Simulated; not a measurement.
# C (P6_3/mmc, 4 atoms in the cell): phonons and vibrational spectra, part 2 of 2

Aim: the vibrations of C (P6_3/mmc, 4 atoms in the cell), their spectra, and whether the structure is stable.

DFT LDA, scalar-relativistic, plane waves, PAW.

So far. Step 3 (Relaxing to small forces for the phonons): The forces vanish by symmetry and the pressure is -0.003 GPa, within the tolerances set. The cell now holds 8.61 Å³/atom. The relaxed cell has a = 2.445, c = 6.649 Å (conventional setting).

The database entry behind the starting cell differs from later determinations by our own check (0.1 to 0.3 % short, probably kX units), so it need not match the best structure at ambient conditions.

## (4) Zone-centre response

The zone centre is the only wavevector solved here; it holds the modes that light can see, as far as symmetry allows. No field response is asked, since the mesh shows no gap.

input.yaml reads:

```yaml
crystal:
  lattice:
    - [2.4449026416, 0.0, 0.0]
    - [-1.2224513208, 2.1173477974, 0.0]
    - [0.0, 0.0, 6.6494068753]
  atoms:
    - { symbol: C, position: [0.0, 0.0, 0.75] }
    - { symbol: C, position: [0.0, 0.0, 0.25] }
    - { symbol: C, position: [0.3333333333, 0.6666666667, 0.75] }
    - { symbol: C, position: [0.6666666667, 0.3333333333, 0.25] }
kpoints:
  mp_grid: { grid: [24, 24, 8] }
hamiltonian:
  xc: lda
scf:
  occupations: { method: methfessel_paxton, width: 0.2 }
output:
  eigenvalues: true
phonons:
  method: dfpt
```

The run is started by

```bash
dft run input.yaml --threads 4 --pin off --max-ram 15360MiB --backend cpu --events-out ev --progress --plain --runs-dir out
```

Numbers of over 12 decimals in the logs are rounded to 6 here.

Output:

```text
zone centre: on kpoints.mp_grid the ground state, and the responses unless they are solved on pairs of k-points, stand on 785 of the mesh's 4608 k-points, reduced under 4 symmetry operations, with k and −k counted as one. Each operation leaves every solved displacement unchanged or reverses it
[...]
Crystal: 4 atoms, lattice volume = 34.422 Å³
Basis set: ecut = 420 eV, 653 PW (Γ), exchange–correlation on 36×36×96 points (8 copies of the dense FFT grid, shifted against one another)
Bands: 12, of which v1, the nominal top of the filled ones, is band 8 counted from 1 (7 counted from 0)
Symmetry: 24 space group operations
k-points: 785 of 4608 (irreducible under 4 space group operations, time reversal used)
[...]
SCF iter   1: F=—  HF=-971.934323 eV  |F-HF|=—  |Δ(HF+E_count)|=         —  Δρ=5.96e-3  dr2=4.32e-3  ethr=1.77e-3  ⟨swp⟩=4.5  Hψ=49266  notcnv=0
[...]
SCF iter   8: F=-971.933769 eV  HF=-971.933769 eV  |F-HF|=2.27e-13  |Δ(HF+E_count)|=  5.23e-12  S|Δr|=    0.00e0  Δρ=4.19e-8  dr2=2.28e-13  ethr=1.00e-12  ⟨swp⟩=5.9  Hψ=39995  notcnv=0
SCF 1 converged in 8 iterations: F = -971.933769 eV  dr2 = 2.28e-13
[...]
DFPT response loops at Γ: preconditioner auto → Kerker (q_TF=auto, 2.401 Å⁻¹) (partly filled bands, converged f_vac=0.000); β = 1.00, the filter's whole step (`scf.mixing.beta` (0.50) is not read by the response loops under this deck's `scf.mixing.preconditioner`; to damp them name `kerker` or `kerker_dos`, under which they read `scf.mixing.beta`, and type it under 1.00, their step now; both keys bind the ground state too); Broyden in place of MSR1
SCF converged after 8 iterations
[...]
Free energy (F): -971.933769 eV
[...]
Internal energy: -971.933556 eV  (E = F + TS)
E sigma→0 (E₀):  -971.933716 eV
Entropy (-TS):   -0.000214 eV (-0.053 meV/atom)
Fermi energy:    6.959432 eV
[...]
--- Band table (eV; the first three rows and the last of 785) ---
  k-point 0: bands = [... 4 lower, 3.9879, 3.9879, 4.0071, 4.0071, 10.8669, 15.4383, 15.4383, 15.4946]
  k-point 1: bands = [... 4 lower, 3.9887, 3.9887, 4.0063, 4.0063, 11.0684, 15.4404, 15.4404, 15.4913]
  k-point 2: bands = [... 4 lower, 3.9909, 3.9909, 4.0044, 4.0044, 11.6427, 15.4464, 15.4464, 15.4850]
  k-point 784: bands = [... 4 lower, -2.0655, -2.0655, 4.1571, 4.1571, 9.8392, 9.8392, 17.2396, 17.2396]
--- Phonons (Γ-DFPT): 4 representative perturbations + reference, on 785 of 4608 k-points (Σ response iterations 12) ---
  k mesh reduced under 4 symmetry operations, with k and −k counted as one. Each operation leaves every solved displacement unchanged or reverses it
  ASR residual: 2.610e-5 → 0.000e0 eV/Å²; symmetrization residual: 4.354e-7 eV/Å²
  ASR residual per site (eV/Å²): 2.61e-5 2.61e-5 1.93e-5 1.93e-5
  Γ frequencies (cm⁻¹): 0.00 0.00 0.00 41.87 41.87 109.68 884.98 890.19 1599.27 1599.27 1603.70 1603.70
  non-analytic LO–TO correction: not included (Born effective charges unavailable; polar crystals: no LO–TO splitting at Γ)
```

The job ended after 31 s (4 threads of Arm Neoverse V1, shared host; peak memory 1.3 GiB; 2 min of CPU time).

Numbers from this step:

- sum-rule residual before enforcement: 2.61e-5 eV/Å²
- point group: 6/mmm
- highest optical mode at the zone centre (no LO-TO term): 1604 cm⁻¹
- lowest optical zone-centre mode: 41.87 cm⁻¹

Patterns of degenerate modes are one choice out of their space. Modes at Γ:

```csv
mode,frequency (cm⁻¹),symmetry
1,0.0,acoustic
2,0.0,acoustic
3,0.0,acoustic
4,41.9,E2g
5,41.9,E2g
6,109.7,B1g
7,885.0,B1g
8,890.2,A2u
9,1599.3,E2g
10,1599.3,E2g
11,1603.7,E1u
12,1603.7,E1u
```

Displacements in mode 4 (41.9 cm⁻¹), the largest set to 1:
```
C1   1.00 -0.05  0.00
C2  -1.00  0.05  0.00
C3   1.00 -0.05  0.00
C4  -1.00  0.05  0.00
```

Displacements in mode 11 (1603.7 cm⁻¹), the largest set to 1:
```
C1   1.00  0.00  0.00
C2   1.00  0.00  0.00
C3  -1.00  0.00  0.00
C4  -1.00  0.00  0.00
```

Before it was imposed, the acoustic sum rule was missed by 2.6e-5 eV/Å². Small misses are needed for a sound result but don't prove that mesh and cutoff are converged. The lowest optical mode is real, 41.9 cm⁻¹.

## (5) Results

```yaml
space_group_after_relaxation_within_0p01_a: P6_3/mmc
volume_per_atom: 8.61 Å³
electronic_character: no gap on this mesh
highest_optical_mode_at_the_zone_centre_no_lo_to_term: 1604 cm⁻¹
lowest_optical_zone_centre_mode: 41.9 cm⁻¹
imaginary_modes_at_gamma_the_only_wavevector_solved: none
```

In words: The structure is stable against zone-centre distortions, since no mode there is imaginary; other wavevectors were not solved, so zone-boundary instabilities are untested. The optical modes at Γ span 42 to 1604 cm⁻¹. No dispersion was computed. With no gap, or one that is small against the smearing, the frequencies hang on the k mesh and the smearing, most of all near Kohn anomalies. These are harmonic frequencies at zero temperature: anharmonic shifts, linewidths and thermal expansion are left out.

Computed beside measured:

| quantity | measured | LDA, PAW |
| --- | --- | --- |
| lattice constant a (Å) | 2.464 | 2.445 (-0.8 %) |
| lattice constant c (Å) | 6.711 | 6.649 (-0.9 %) |
| Raman mode, low-frequency E2g mode … (cm⁻¹) | 42 | 42 (-0.3 %) |
| infrared mode, A2u mode at Gamma (cm⁻¹) | 867 | 890 (+2.7 %) |
| infrared mode, E1u IR-active mode at Gamma (cm⁻¹) | 1588 | 1604 (+1.0 %) |

Measured values from arxiv:0705.2418 (2007) and arxiv:cond-mat/0510783 (2005).

How well it matches: Measured modes were matched to the nearest mode of that symmetry; at LDA, PAW, 3 of them have a partner, and the computed frequencies miss them by 1.3 % on average (mean signed +1.1 %), which is good agreement. The lattice constant a is off by -0.8 %: fair agreement. The lattice constant c is off by -0.9 %: fair agreement. The grades are ours: good and fair within 0.7 and 1.5 % for the lattice constant a, 0.8 and 2 % for the lattice constant c, 3 and 7 % for the Raman mode and 3 and 7 % for the infrared mode. For lattice constants, Raman mode and infrared mode the calculation has a static lattice, without zero-point motion or thermal expansion.

[Logs are printed without paths, hosts, clocks, repeated set-up lines and the standing remarks that a program may print on its own settings, such as how far it seeks lower states.]

[Hosts, paths, dates, database ids (printed as entryN), source tags and the programs' standing remarks are cut or masked in the printed files.]
